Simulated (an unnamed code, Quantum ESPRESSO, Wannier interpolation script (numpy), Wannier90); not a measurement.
# MnSi in the unnamed code and in Quantum ESPRESSO with Wannier90, part 2 of 2

The same cell of MnSi goes through two programs. Which numbers are robust?

unnamed code, and Quantum ESPRESSO with Wannier90; PBE, plane waves, spinors with spin–orbit coupling; Wannier interpolation.

So far. Step 4 (Berry-phase sums): On the meshes from coarse to fine the Hall conductivity along the spin axis at 300 K reads -124, -157 and -177 S/cm. The last step changes it by about 11 %, so the sum is not converged. Step 5 (The state with spin–orbit coupling, Quantum ESPRESSO): The largest moment ends at 1.1 μB, far under the largest typed one.

The database entry behind the starting cell differs from later determinations by our own check (0.1 to 0.3 % short, probably kX units), so it need not match the best structure at ambient conditions.

### Step 7. The interface to Wannier90

Level of this step: PBE plane-wave DFT on spinors with spin-orbit coupling, PseudoDojo norm-conserving fully relativistic potentials; Wannier functions (Quantum ESPRESSO).

Overlaps between neighbouring points give spreads and the position operator; the spin matrices serve the spin current.

File pw2wan.in:

```
&inputpp
  outdir = './tmp', prefix = 'w', seedname = 'w'
  write_mmn = .true., write_amn = .true., write_spn = .true., spn_formatted = .true.
/
```

The run is started by

```console
$ OMP_NUM_THREADS=1 mpirun -n 8 pw2wannier90.x -in pw2wan.in > pw2wannier90.out
```

Output:

```text
[excerpt: banner, timings and solver notes left out]
[banner, memory and clock lines left out]
     Reading nscf_save data
     ./tmp/w.save/
     IMPORTANT: XC functional enforced from input :
     Exchange-correlation= PBE
                           (   1   4   3   4   0   0   0)
     Any further DFT definition will be discarded
     Please, verify this is what you really want
     Reading collected, re-writing distributed wavefunctions
      Spin CASE ( non-collinear )
  Wannier mode is: standalone
  -----------------
  *** Reading nnkp
  -----------------
[...]
0.138000    0.138000    0.138000  1  1  1    1.000000
[... cut ...]
  *** Compute  A projections
  Number of local k points =       27
  AMN calculated
  ---------------
  *** Compute  M
  ---------------
  Number of local k points =       27
  MMN calculated
  ------------------
  *** Compute  Spin
  ------------------
  Number of local k points =       27
  SPIN calculated
  *** Orbital terms are not computed
  *** SHC terms are not computed
  ----------------
  *** Write bands
  ----------------
  *** Plot info is not printed
  *** Parity info is not printed
  ------------
  *** Stop pp
  ------------
     Internal routines:
     Internal routines:
```

### Step 8. Wannier90

The subspace is chosen for smoothness across the zone with the frozen states kept; with no localisation steps the functions are the projections of the trial orbitals on that subspace.

File w.win:

```
num_wann = 104
num_bands = 210
exclude_bands = 1-32
dis_win_max = 55.01
dis_froz_max = 17.84
dis_num_iter = 100
dis_conv_tol = 1e-7
dis_mix_ratio = 0.8
num_iter = 0
conv_tol = 1e-6
conv_window = 4
num_print_cycles = 50
guiding_centres = true
spinors = true
spn_formatted = true
write_u_matrices = true
begin projections
f=0.138000,0.138000,0.138000:s;p;d
f=0.362000,0.862000,0.638000:s;p;d
f=0.638000,0.362000,0.862000:s;p;d
f=0.862000,0.638000,0.362000:s;p;d
f=0.846000,0.846000,0.846000:s;p
f=0.654000,0.154000,0.346000:s;p
f=0.346000,0.654000,0.154000:s;p
f=0.154000,0.346000,0.654000:s;p
end projections
begin unit_cell_cart
ang
 4.54800000 0.00000000 0.00000000
 0.00000000 4.54800000 0.00000000
 0.00000000 0.00000000 4.54800000
end unit_cell_cart
begin atoms_frac
Mn 0.13800000 0.13800000 0.13800000
Mn 0.36200000 0.86200000 0.63800000
Mn 0.63800000 0.36200000 0.86200000
Mn 0.86200000 0.63800000 0.36200000
Si 0.84600000 0.84600000 0.84600000
Si 0.65400000 0.15400000 0.34600000
Si 0.34600000 0.65400000 0.15400000
Si 0.15400000 0.34600000 0.65400000
end atoms_frac
mp_grid = 3 3 3
begin kpoints
 0.0000000000 0.0000000000 0.0000000000
 0.0000000000 0.0000000000 0.3333333333
 0.0000000000 0.0000000000 0.6666666667
 ... (the rest of the uniform mesh)
end kpoints
```

The run is started by

```console
$ OMP_NUM_THREADS=1 mpirun -n 8 wannier90.x w > wannier90.out
```

Output:

```text
[excerpt: banners, tables of k-points and intermediate centres left out]
                                    SYSTEM
                                    ------
                              Lattice Vectors (Ang)
                    a_1     4.548000   0.000000   0.000000
                    a_2     0.000000   4.548000   0.000000
                    a_3     0.000000   0.000000   4.548000
                   Unit Cell Volume:      94.07221  (Ang^3)
                        Reciprocal-Space Vectors (Ang^-1)
                    b_1     1.381527   0.000000   0.000000
[...]
 All done: wannier90 exiting
```

Wannier90's subspace iteration was stopped at its cap, which is common practice; the check of the interpolation is the first test of the model.

This step gave:

```
gauge-invariant spread : 69.56 Å²
diagonal spread        : 0.01065 Å²
off-diagonal spread    : 61.43 Å²
total spread           : 131.0 Å²
```

Interpolated by postw90 (geninterp) along a path through the zone, the model misses the run's bands near the Fermi energy by 14 meV r.m.s. (84 meV at most).

### Step 9. Berry-phase sums

The same sums are made on Wannier90's model.

A script takes Wannier90's subspace and gauge as they are, with no iterations of its own, and reads the exact spin matrices. Pairs of states closer than 0.02 eV are damped in the spin and orbital sums (the key broadening serves the optics alone). Meshes are rounded to multiples of the Wannier mesh, and the results are averaged over the point group, which imposes its zeros and equalities. The key l_leaves_out drops the listed p shells from the orbital operator. Vectors are given as (σ_yz, σ_zx, σ_xy). The axis is that of the majority spin, which the programs print as a positive magnetization (up less down electrons); the magnetic moment of electrons points against their spin, so papers that count along it give the other sign.

File berry.in:

```
seed = w
model = wannier90
reduce_mesh = true
fermi_energy = 15.84415
temperature = 300
threads = 8
electrons = 44
moments = 0.623 0.623 0.623  0.624 0.623 0.623  0.623 0.624 0.623  0.623 0.623 0.624  -0.030 -0.030 -0.030  -0.030 -0.030 -0.030  -0.030 -0.030 -0.030  -0.030 -0.030 -0.030
meshes = 12 12 12  27 27 27  39 39 39
outer_window = 2.74 55.01
frozen_window = 2.74 17.84
l_leaves_out = 2 5 8 11  # p shells of the metals
broadening = 0.1
plane = -0.5 -0.0 -0.5  1 0 0  0 0 1
plane_points = 61
node_window = 0.2
node_mesh = 10
```

The run is started by

```console
$ python berry.py berry.in
```

Output:

```text
Wannier interpolation of Berry-phase quantities

 bands 210, functions 104, k-points 27 (3 3 3), neighbours 6
 states in the outer window: 202 to 209; frozen: 54 to 55
 subspace: Omega_I = 69.5603 A^2 [...]; least singular value of the projections 2.74e-01; [...]; share on the trial orbitals 0.9450
 total spread 131.0045 A^2
   n      centre (A)                     spread (A^2)
   1    0.6208    0.6207    0.6207     2.0197
   2    0.6211    0.6211    0.6211     2.0287
   3    0.5531    0.6879    0.6839     1.9459
   4    0.5508    0.6883    0.6820     1.9632
   5    0.6836    0.5531    0.6876     1.9459
   6    0.6823    0.5508    0.6886     1.9633
[...]
sums are averaged over 3 operations of the point group (0 with time reversal)
 Fermi level of the model for 44 electrons at 300 K: 15.8111 eV (-33 meV from the typed one)
 model ready after 30 s

 anomalous Hall conductivity at the Fermi level (S/cm)
   mesh            T = 0: yz          zx          xy    |  T: yz          zx          xy       seconds   points summed
   12   12   12        -83.2       -83.2       -83.2  |      -112.5      -112.5      -112.5      11.0      1728
   27   27   27       -123.1      -123.1      -123.1  |       -91.7       -91.7       -91.7      41.3      6723
   39   39   39        -83.5       -83.5       -83.5  |       -98.3       -98.3       -98.3     118.0     20007
 mesh 12 12 12: spin Hall z:xy x:yz y:zx     -22.8     -22.8     -22.8; orbital    1849.6    1849.6    1849.6; Nernst  -0.840  -0.840  -0.840
 mesh 27 27 27: spin Hall z:xy x:yz y:zx     -20.7     -20.7     -20.7; orbital    1845.0    1845.0    1845.0; Nernst  -0.212  -0.212  -0.212
 mesh 39 39 39: spin Hall z:xy x:yz y:zx     -20.9     -20.9     -20.9; orbital    1846.6    1846.6    1846.6; Nernst  -0.192  -0.192  -0.192
 largest part removed by the averaging on the shifted mesh 12 12 12 (noise of model and mesh): ahc 98, shc 12, ohc 101

 at the Fermi level, T = 300 K: states below 44.000, density of states 3.838 /eV a cell
 anomalous Nernst conductivity yz zx xy (A/(m K)):    -0.192    -0.192    -0.192
 plasma energies xx yy zz (eV):    2.270    2.270    2.270
 spin moment of the model (muB):    2.315    2.315    2.315
 orbital moment about the atoms (muB):   0.0712   0.0712   0.0712
 spin Hall conductivity ((hbar/e) S/cm); rows current, columns field
   x        -0.1      -26.6       16.7
            17.8       -1.2      -20.9
           -29.5       42.8        1.3
   y         1.3      -29.5       42.8
            16.7       -0.1      -26.6
           -20.9       17.8       -1.2
   z        -1.2      -20.9       17.8
            42.8        1.3      -29.5
           -26.6       16.7       -0.1
 orbital (atom-centred) Hall conductivity ((hbar/e) S/cm); rows current, columns field
   x         0.5        1.1       -0.8
           -12.3        7.3     1846.6
            10.1    -1953.4       -2.5
   y        -2.5       10.1    -1953.4
            -0.8        0.5        1.1
          1846.6      -12.3        7.3
   z         7.3     1846.6      -12.3
         -1953.4       -2.5       10.1
             1.1       -0.8        0.5
 Berry curvature dipole D_ab:   0.0711   0.0682   0.0915   0.0915   0.0711   0.0682   0.0682   0.0915   0.0711

[...]
curvature map on 61 x 61 points: largest |Omega| x y z (A^2)      108.7       16.3       87.5

 touching points of neighbouring bands within 0.2 eV: 40 found (91 s; the search isn't exhaustive)
    k (fractional)              lower band  E-EF (eV)  Chern number
   0.2149   0.2109   0.2125       44       0.135 line or unresolved
   0.4974   0.4904  -0.4572       41      -0.007 line or unresolved
  -0.0667  -0.2845   0.3233       45       0.126 line or unresolved
  -0.2847   0.3232  -0.0676       45       0.126 line or unresolved
   0.3234  -0.0675  -0.2846       45       0.126 line or unresolved
   0.5000   0.4999  -0.4994       43       0.066 line or unresolved
  -0.1718  -0.2955   0.3073       45       0.131 line or unresolved
  -0.2955   0.3077  -0.1681       45       0.130 line or unresolved
   0.3072  -0.1702  -0.2957       45       0.130 line or unresolved
  -0.2837  -0.2842  -0.2844       45       0.140 line or unresolved
   0.4208   0.4913  -0.0626       45      -0.156 line or unresolved
   0.2300   0.0429  -0.2618       44       0.109 line or unresolved
   0.0405  -0.2619   0.2302       44       0.109 line or unresolved
  -0.2620   0.2294   0.0406       44       0.109 line or unresolved
   0.4080   0.4080   0.4080       42      -0.088       +1
  -0.4679  -0.4697  -0.3871       44       0.093       +1
  -0.3870  -0.4678  -0.4697       44       0.093       +1
  -0.4697  -0.3871  -0.4678       44       0.093       +1
  -0.3663   0.2403  -0.3568       44      -0.048       -1
  -0.3568  -0.3663   0.2403       44      -0.048       -1
   0.2404  -0.3568  -0.3663       44      -0.048       -1
  -0.2320  -0.3578  -0.3686       44      -0.051       -1
  -0.3686  -0.2321  -0.3578       44      -0.051       -1
  -0.3578  -0.3686  -0.2321       44      -0.051       -1
   0.3245   0.3245   0.3245       44       0.019       +1
   0.2343  -0.3629   0.3693       44      -0.059       -1
   0.3691   0.2345  -0.3628       44      -0.059       -1
  -0.3628   0.3691   0.2345       44      -0.059       -1
  -0.3643   0.3708  -0.2261       44      -0.062       -1
   0.3707  -0.2260  -0.3643       44      -0.062       -1
  -0.2262  -0.3642   0.3706       44      -0.062       -1
  -0.4547  -0.4658   0.3794       44       0.085       +1
   0.3794  -0.4546  -0.4658       44       0.085       +1
  -0.4657   0.3791  -0.4546       44       0.084       +1
  -0.2562   0.3998   0.1491       45       0.166 line or unresolved
   0.4011   0.1490  -0.2558       45       0.167 line or unresolved
   0.3913   0.4064  -0.4191       42      -0.099       +1
   0.4064  -0.4191   0.3914       42      -0.099       +1
  -0.4191   0.3912   0.4064       42      -0.099       +1
  -0.4992  -0.4992  -0.4992       42       0.064 line or unresolved

 done after 349 s
```

It took 5.8 min on 8 threads; peak memory 1.3 GiB; 28 min of CPU time.

Counting electrons on the dense mesh moves the Fermi energy by -33 meV from the typed one; the mesh and smearing of the self-consistent run and the miss of the model all enter. All sums of the script use the moved value.

The model follows the run's bands within 1.5 eV of the Fermi energy to 14 meV r.m.s. and 84 meV at worst, inside the 50 and 400 meV that were set as limits.

On the meshes from coarse to fine the Hall conductivity along the spin axis at 300 K reads -195, -159 and -170 S/cm. The last step changes it by about 7 %.

### Step 10. The two chains compared

Potentials: norm-conserving in the unnamed code, norm-conserving in Quantum ESPRESSO (the same PseudoDojo files). Cutoffs 910 and 979.6 eV, self-consistent meshes 4×4×4 and 4×4×4, smearing 0.05 and 0.05 eV.

```csv
quantity,unnamed code,Quantum ESPRESSO
Hall conductivity along the spin axis (S/cm),-177,-170
"miss along the path near the Fermi energy, r.m.s. (eV)",0.01713,0.0144
```

The runs together, line yz. Table of anomalous Hall conductivity, yz by shift of the Fermi energy, zero at the neutral filling:

```csv
shift of the Fermi energy (eV),unnamed code (S/cm),Quantum ESPRESSO (S/cm)
-1.50,-107,139
-1.35,127,170
-1.20,140,186
-1.05,56.8,58.7
-0.95,-67.3,-119
-0.80,-71.9,-57.7
-0.65,-106,-84.8
-0.50,-230,-268
-0.35,-170,-130
-0.20,-116,-139
-0.05,-115,-113
0.00,-102,-98.3
0.05,-90.5,-87.4
0.20,13.7,-22.8
0.35,21.6,18.3
0.50,26.1,16.4
0.65,1.4,2.1
0.80,0.2,34.4
0.95,10.4,17.1
1.05,1.7,9.7
1.20,1.9,-27.3
1.35,-48.7,-56.6
1.50,-11.3,-5.9
```

### Step 11. Results

```json
{"Hall conductivity along the spin axis, the unnamed code": "-177 S/cm", "Hall conductivity along the spin axis, Quantum ESPRESSO": "-170 S/cm"}
```

**Reading.** The Hall conductivities, -177 and -170, differ by 4.0 % of the larger, which lies inside the last mesh step of the sums (20), so no difference between the programs is shown. In doubt for the unnamed code: the Hall value (not converged in the mesh; on the coarsest mesh the averaging over the point group removed a part that isn't small against it). A shift of the Fermi energy by ±0.1 eV moves the largest component of the unnamed-code model between -115 and -76.1 S/cm. In doubt for Quantum ESPRESSO: the Hall value (on the coarsest mesh the averaging over the point group removed a part that isn't small against it). Over the scan the two curves (yz) lie furthest apart at a shift of -1.45 eV (-329 against 221), which is 167 % of the larger curve's peak. Both models are summed by one script on like meshes, so this tests the states and the Wannier functions, not the sum. The spin operators differ too: projected for the unnamed code, exact for Quantum ESPRESSO. The self-consistent runs give net moments of 4.15 and 4.17 μB a cell. No headline spin Hall value is taken, since the listed components don't have their spin along these moments. Only the intrinsic part is computed; wherever there are carriers, scattering adds side-jump and skew parts of either sign. The moments ended far under the typed ones, so the state and its Hall response may hang strongly on the settings.

[Logs and program files are shortened in this print: banners, set-up blocks, solver, clock and traceback lines can be left out without a mark of their own.]

[Logs are printed without paths, hosts, clocks, repeated set-up lines and the standing remarks that a program may print on its own settings, such as how far it seeks lower states.]

[Hosts, paths, dates, database ids (printed as entryN), source tags and the programs' standing remarks are cut or masked in the printed files.]

[Where a cell is said to come from a database of computed structures, the database is the Materials Project.]

[Lattice constants of own cells that a recipe calls measured were typed without a cited source.]

[This study's Quantum ESPRESSO runs used version 7.5.]
